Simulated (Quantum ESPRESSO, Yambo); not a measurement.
# Excitons of Mg2Ge (Fm-3m): kernels and approximations, part 3 of 3

Wanted: excitons and ε₂ of Mg2Ge (Fm-3m), with cost.

Quantum ESPRESSO 7.5 and Yambo 5.3.0; PBE and many-body steps on it, plane waves. Known limits of the many-body steps: not at the basis limit; mesh may overstate the screening; no spin-orbit coupling; coarse k mesh; bindings not settled in the k mesh.

So far. Step 9 (Finite momentum (q 3)): The lowest state lies at 1.390 eV.

The database entry behind the starting cell differs from later determinations by our own check (0.1 to 0.3 % short, probably kX units), so it need not match the best structure at ambient conditions.

## (11) One G vector in the direct term

Level of this step: Bethe-Salpeter equation on PBE with a scissors shift, plane waves, norm-conserving pseudopotentials (Yambo).

Input file bse9.in:

```
optics
bss
bse
em1s
dipoles
rim_cut
RandQpts= 1000000
RandGvec= 1 RL
Chimod= "HARTREE"
BSKmod= "SEX"
BSEmod= "resonant"
BSSmod= "d"
BSENGexx= 30 Ry
BSENGBlk= 1 RL
% BSEQptR
 1 | 1 |
%
% BSEBands
 19 | 25 |
%
% BEnRange
 0 | 5 | eV
%
% BDmRange
 0.1 | 0.1 | eV
%
BEnSteps= 101
% BLongDir
 1 | 0 | 0 |
%
% BndsRnXs
 1 | 146 |
%
NGsBlkXs= 6 Ry
% LongDrXs
 1 | 1 | 1 |
%
% KfnQP_E
 0.575 | 1.0 | 1.0 |
%
WRbsWF
```

On the command line:

```console
OMP_NUM_THREADS=1 mpirun -n 4 yambo -F bse9.in -J bse9,bse3_W -C bse9 > bse9.log
```

Log:

```text
 Yambo, version 5.3.0

 [02] CORE Variables Setup
 =========================

  [... cell, symmetries and grids as in the set-up ...]

  [02.05] Energies & Occupations
  ==============================

  [X] === General ===
  [X] Electronic Temperature                        :  0.000000  0.000000 [eV K]
  [X] Bosonic    Temperature                        :  0.000000  0.000000 [eV K]
  [X] Finite Temperature mode                       : no
  [X] El. density                                   :  0.64752E+24 [cm-3]
  [X] Fermi Level                                   :  7.521219 [eV]

  [X] === Gaps and Widths ===
  [X] Conduction Band Min                           :  0.134711 [eV]
  [X] Valence Band Max                              :  0.000000 [eV]
  [X] Filled Bands                                  :  21
  [X] Empty Bands                                   :   22  291
  [X] Direct Gap                                    :  1.045468 [eV]
  [X] Direct Gap localized at k                     :  1
  [X] Indirect Gap                                  :  0.134711 [eV]
  [X] Indirect Gap between kpts                     :   1   7
  [X] Last valence band width                       :  2.717375 [eV]
  [X] 1st conduction band width                     :  2.645847 [eV]

 [03] Transferred momenta grid and indexing
 ==========================================

 IBZ Q-points                                      :   8
 BZ  Q-points                                      :   64

 K/Q-points units:
 rlu = crystal or reduced units; cc = cartesian coordinates; iku = interal k-units

 Q [1]          [rlu]:  0.000000  0.000000  0.000000
 Q [2]          [rlu]: -0.35706E-16 -0.79505E-17  0.25000
 Q [3]          [rlu]:  0.15901E-16  0.15901E-16 -0.50000
[...]
[K+QP] === Gaps and Widths ===
  [K+QP] Conduction Band Min                        :  0.709711 [eV]
  [K+QP] Valence Band Max                           :  0.000000 [eV]
  [K+QP] Filled Bands                               :  21
  [K+QP] Empty Bands                                :   22  291
  [K+QP] Direct Gap                                 :  1.620468 [eV]
  [K+QP] Direct Gap localized at k                  :  1
  [K+QP] Indirect Gap                               :  0.709711 [eV]
  [K+QP] Indirect Gap between kpts                  :   1   7
  [K+QP] Last valence band width                    :  2.717375 [eV]
  [K+QP] 1st conduction band width                  :  2.645847 [eV]

  [coarse-grid] Minimum Bare Gap        [ev]:  0.134711
  [coarse-grid] Minimum Gap Correction  [ev]:  0.575000

  Eqp @ K [1]
  -162.7981 -109.9266 -109.9266 -109.9266  -76.1511  -76.1482  -42.9288  -42.9288
  -42.92875 -42.91499 -42.91499 -42.91499 -23.65475 -23.65475 -23.65475 -23.63667
   -23.637      -9.7659     -0.29845E-10 -0.13341E-10   0.0000       1.6205       3.3854       3.3854
[...]
Eqp @ K [2]
[...]
Eqp @ K [3]
[...]
Eqp @ K [4]
[...]
Eqp @ K [5]
[...]
[... 2 further k-points ...]
  Eqp @ K [8]
[...]
13.12044  15.81617  15.81617  16.13898  17.08858  17.61532  17.81101  19.45156
   19.45156  19.72379  20.46651  20.46651  20.75340  25.98381  26.69262  26.69262

 [06] Dipoles
 ============

  [06.01] Setup: observables and procedures
  =========================================

  [WARNING] [r,Vnl^pseudo] included in position and velocity dipoles.

  [WARNING] In case H contains other non local terms, these are neglected

 [07] Static Dielectric Matrix
 =============================

    [08.01.05.02] Main kernel loop
    ==============================

    [08.01.05.03] Wave-Function Phases
    ==================================

    [BSE] WF phases found       :  50.07440 [o/o]

   [08.01.06] BSE solver(s) @q1
   ============================

   [08.01.07] Diago Solver @q1
   ===========================

 [11] Game Over & Game summary
```

The run ended normally, though the input holds a fault or crude settings.

The fault put into this input: one G vector in the direct term.

## (12) Empty states on the mesh, 6×6×6 mesh, 89 bands

This step: Quantum ESPRESSO 7.5; DFT, PBE, plane waves, norm-conserving pseudopotentials.

Input file pw.in:

```
&control
  calculation = 'nscf'
  prefix = 'x'
  outdir = 'o'
  pseudo_dir = 'pseudo'
/
&system
  ibrav = 0
  nat = 3
  ntyp = 2
  ecutwfc = 116.0
  nbnd = 89
  force_symmorphic = .true.
/
&electrons
  conv_thr = 1e-9
  electron_maxstep = 80
  diago_full_acc = .true.
  diago_thr_init = 5e-6
/
ATOMIC_SPECIES
  Mg 24.305 Mg.upf
  Ge 72.63 Ge.upf
CELL_PARAMETERS angstrom
  0.0000000000 3.1890000000 3.1890000000
  3.1890000000 0.0000000000 3.1890000000
  3.1890000000 3.1890000000 -0.0000000000
ATOMIC_POSITIONS crystal
  Mg 0.2500000000 0.2500000000 0.2500000000
  Mg 0.7500000000 0.7500000000 0.7500000000
  Ge 0.0000000000 0.0000000000 0.0000000000
K_POINTS automatic
  6 6 6 0 0 0
```

On the command line:

```console
OMP_NUM_THREADS=1 mpirun -n 4 pw.x -nk 4 -in pw.in > pw.out
```

Log:

```text
[banner, memory and clock lines left out]
Program PWSCF v.7.5 starts

     Atomic positions and unit cell read from directory:
     o/x.save/

     Message from routine setup:
     using ibrav=0 with symmetry is DISCOURAGED, use correct ibrav instead

     G-vector sticks info

     bravais-lattice index     =            0
     lattice parameter (alat)  =       8.5225  a.u.
     unit-cell volume          =     437.7137 (a.u.)^3
     number of atoms/cell      =            3
     number of atomic types    =            2
     number of electrons       =        42.00
[...]
-155.2769-102.4054-102.4054-102.4054 -68.6297 -68.6272 -35.4067 -35.4066
[...]
63.1008

          k = 0.2357 0.2357-0.2357 (  9222 PWs)   bands (ev):

  -155.2769-102.4054-102.4054-102.4054 -68.6292 -68.6277 -35.4044 -35.4041
[...]
48.8127  50.3766  51.0110  51.4386  51.4386  52.1465  52.1465  53.8046
    54.3030  54.3030  54.9978  56.5497  56.5497  58.5764  58.6442  58.6442
    59.0504

          k =-0.3536-0.3536 0.3536 (  9264 PWs)   bands (ev):

     [... further k-points ...]

     highest occupied, lowest unoccupied level (ev):     7.5212    7.6559

     XML data file, pseudopotentials, collected wavefunctions
```

Elapsed: 22 s, on 4 MPI ranks; peak memory 0.55 GiB; 88 s of CPU time.

This step gave:

```yaml
gap: 0.1347 eV
k_of_the_valence_top: 0, 0, 0
k_of_the_conduction_bottom: 0, -0.5, -0.5
least_direct_gap: 1.045 eV
k_points_computed: 16
lowest_point_of_the_top_converged_band_above_the_valence_top: 50.0880 eV
```

On this mesh the gap is 0.135 eV.

## (13) Conversion and set-up

This step: Yambo 5.3.0; conversion and set-up on PBE, plane waves, norm-conserving pseudopotentials.

On the command line:

```console
(cd o/x.save; p2y > p2y.log; mv SAVE ../..); yambo > setup.log
```

Log:

```text
 Yambo, version 5.3.0

 [02] CORE Variables Setup
 =========================

  [02.01] Unit cells
  ==================

  Cell kind             :  FCC
  Atoms in the cell     :  Mg  Ge
  number of Mg atoms    :  2
  number of Ge atoms    :  1

  List of atomic masses
  Mass of Mg    :  24.30500
  Mass of Ge    :  72.63000

  List of atomic coordinates    : [cc]
  Mg1       :  3.013168  3.013168  3.013168  order 1
  Mg2       :  9.039505  9.039505  9.039505  order 2
  Ge1       :  0.000000  0.000000  0.000000  order 3

[...]
Q [ 1]         [rlu]:  0.000000  0.000000  0.000000
 Q [ 2]         [rlu]: -0.22669E-16  0.50861E-17  0.16667
 Q [ 3]         [rlu]: -0.45339E-16  0.10172E-16  0.33333
[...]
Q [ 8]         [rlu]:  0.13632E-16  0.16667     -0.33333
 Q [ 9]         [rlu]: -0.90377E-17  0.16667     -0.16667
 Q [10]         [rlu]: -0.13910E-16  0.33333      0.33333
     [... 4 further rows ...]
 Q [15]         [rlu]:  0.166667  0.333333 -0.333333
 Q [16]         [rlu]:  0.166667 -0.500000 -0.333333

  [03.01] X indexes
  =================

   [03.01.01] Sigma indexes
   ========================

 [06] Game Over & Game summary
```

## (14) k mesh (6×6×6)

This step: Bethe-Salpeter equation on PBE with a scissors shift, plane waves, norm-conserving pseudopotentials.

bse11.in, as its differences from bse9.in of step 11:

```diff
@@ -13,3 +13,3 @@
 BSENGexx= 30 Ry
-BSENGBlk= 1 RL
+BSENGBlk= 4 Ry
 % BSEQptR
@@ -31,5 +31,5 @@
 % BndsRnXs
- 1 | 146 |
+ 1 | 89 |
 %
-NGsBlkXs= 6 Ry
+NGsBlkXs= 4 Ry
 % LongDrXs
```

On the command line:

```console
OMP_NUM_THREADS=1 mpirun -n 4 yambo -F bse11.in -J bse11 -C bse11 > bse11.log
```

Log:

```text
 Yambo, version 5.3.0

 [02] CORE Variables Setup
 =========================

  [... cell, symmetries and grids as in the set-up ...]

  [02.05] Energies & Occupations
  ==============================

  [X] === General ===
  [X] Electronic Temperature                        :  0.000000  0.000000 [eV K]
  [X] Bosonic    Temperature                        :  0.000000  0.000000 [eV K]
  [X] Finite Temperature mode                       : no
  [X] El. density                                   :  0.64752E+24 [cm-3]
[...]
[08.01.04] Independent Particles properties @q1
   ===============================================

   ==========================================================

   [BSE] Exchange components :  1291
   [BSE] Correlation components :    65   385

    [08.01.05.01] Screened interaction header I/O
    =============================================

    [08.01.05.02] Main kernel loop
    ==============================

    [08.01.05.03] Wave-Function Phases
    ==================================

    [BSE] WF phases found       :  65.10417 [o/o]

   [08.01.06] BSE solver(s) @q1
   ============================

   [08.01.07] Diago Solver @q1
   ===========================

 [11] Game Over & Game summary
```

Numbers from this step:

- transitions in the window: 2592
- direct gap of the transition levels: 1.620 eV
- lowest state: 1.558 eV
- first strong exciton (over a fiftieth of the strongest listed): 1.558 eV
- binding of the lowest state below the direct gap: 0.06279 eV
- Coulomb term of one mesh cell: 0.07504 eV

The binding is 0.84 times the screened Coulomb term of one mesh cell (0.08 eV), so it is not shown settled.

The lowest state lies at 1.558 eV, 0.063 eV under the direct gap.

## (15) The runs together

```
                                   run   mesh  transitions  broadening (eV)  direct gap (eV)  lowest state (eV)  binding (eV)  mesh cell's term (eV)  tallest peak (eV)  height
                              excitons  4×4×4          768              0.1            1.620              1.567         0.053                  0.069               2.20     147
            triplet (no exchange term)  4×4×4          768              0.1            1.620              1.545         0.076                  0.069                  -       -
                   beyond Tamm-Dancoff  4×4×4          768              0.1            1.620              1.566         0.054                  0.069               2.20     142
                 finite momentum (q 2)  4×4×4          768              0.1                -              1.887             -                      -                  -       -
                 finite momentum (q 3)  4×4×4          768              0.1                -              1.390             -                      -               4.25    1.93
RPA with local fields (no direct term)  4×4×4          768              0.1            1.620                  -             -                      -               3.30     111
                        k mesh (6×6×6)  6×6×6         2592              0.1            1.620              1.558         0.063                  0.075               2.25    77.5
```

## (16) Summary of results

```yaml
excitons: lowest state 1.567 eV (not settled in the k mesh)
triplet_no_exchange_term: lowest state 1.545 eV (not settled in the k mesh)
beyond_tamm_dancoff: lowest state 1.566 eV (not settled in the k mesh)
finite_momentum_q_2: lowest state 1.887 eV (not settled in the k mesh)
finite_momentum_q_3: lowest state 1.390 eV (not settled in the k mesh)
rpa_with_local_fields_no_direct_term: tallest peak 3.3 eV
k_mesh_6x6x6: lowest state 1.558 eV (not settled in the k mesh)
```

What this shows: On the 4×4×4 mesh the lowest exciton lies at 1.567 eV, 0.053 eV below the direct gap; one cell of the mesh carries a screened Coulomb term of 0.07 eV, so this binding is not shown settled. Triplet (no exchange term), against «excitons (4×4×4)»: the lowest state moves by −0.023 eV (keys changed: BSENGexx, BEnSteps and BEnRange). Triplets are dark. Beyond Tamm-Dancoff, against «excitons (4×4×4)»: the lowest state stays within 0.01 eV (keys changed: BSEmod, BEnSteps and BEnRange). Finite momentum (q 2), against «excitons (4×4×4)»: the lowest state moves by +0.320 eV (keys changed: BSEQptR, BEnSteps and BEnRange). Finite momentum (q 3), against «excitons (4×4×4)»: the lowest state moves by −0.177 eV (keys changed: BSEQptR, BEnSteps and BEnRange). RPA with local fields (no direct term), against «excitons (4×4×4)»: the tallest peak goes from 2.20 eV to 3.30 eV (keys changed: BSKmod, BSSmod and BSHayTrs). k mesh (6×6×6), against «excitons (4×4×4)»: the lowest state moves by −0.010 eV (keys changed: BndsRnXs, NGsBlkXs, BSENGBlk, BEnSteps, BEnRange and the mesh). Lines within a few meV of each other can be one level split by numerical noise, or distinct levels. Screening is static and electronic alone, and only transitions inside the band window count. The RPA ε∞ on this mesh reaches over 25; with a narrow direct gap a coarse mesh can overstate it, and the correction is then too small. The many-body steps are scalar-relativistic: spin-orbit coupling is not in them.

[Paths, hosts, dates, memory and timing lines, banners, echoed tables and standing remarks are left out of the program output.]

[Logs are printed without paths, hosts, clocks, repeated set-up lines and the standing remarks that a program may print on its own settings, such as how far it seeks lower states.]

[Runs of the session that timed out or met a known fault of the program may be left out.]

[Hosts, paths, dates, database ids (printed as entryN), source tags and the programs' standing remarks are cut or masked in the printed files.]
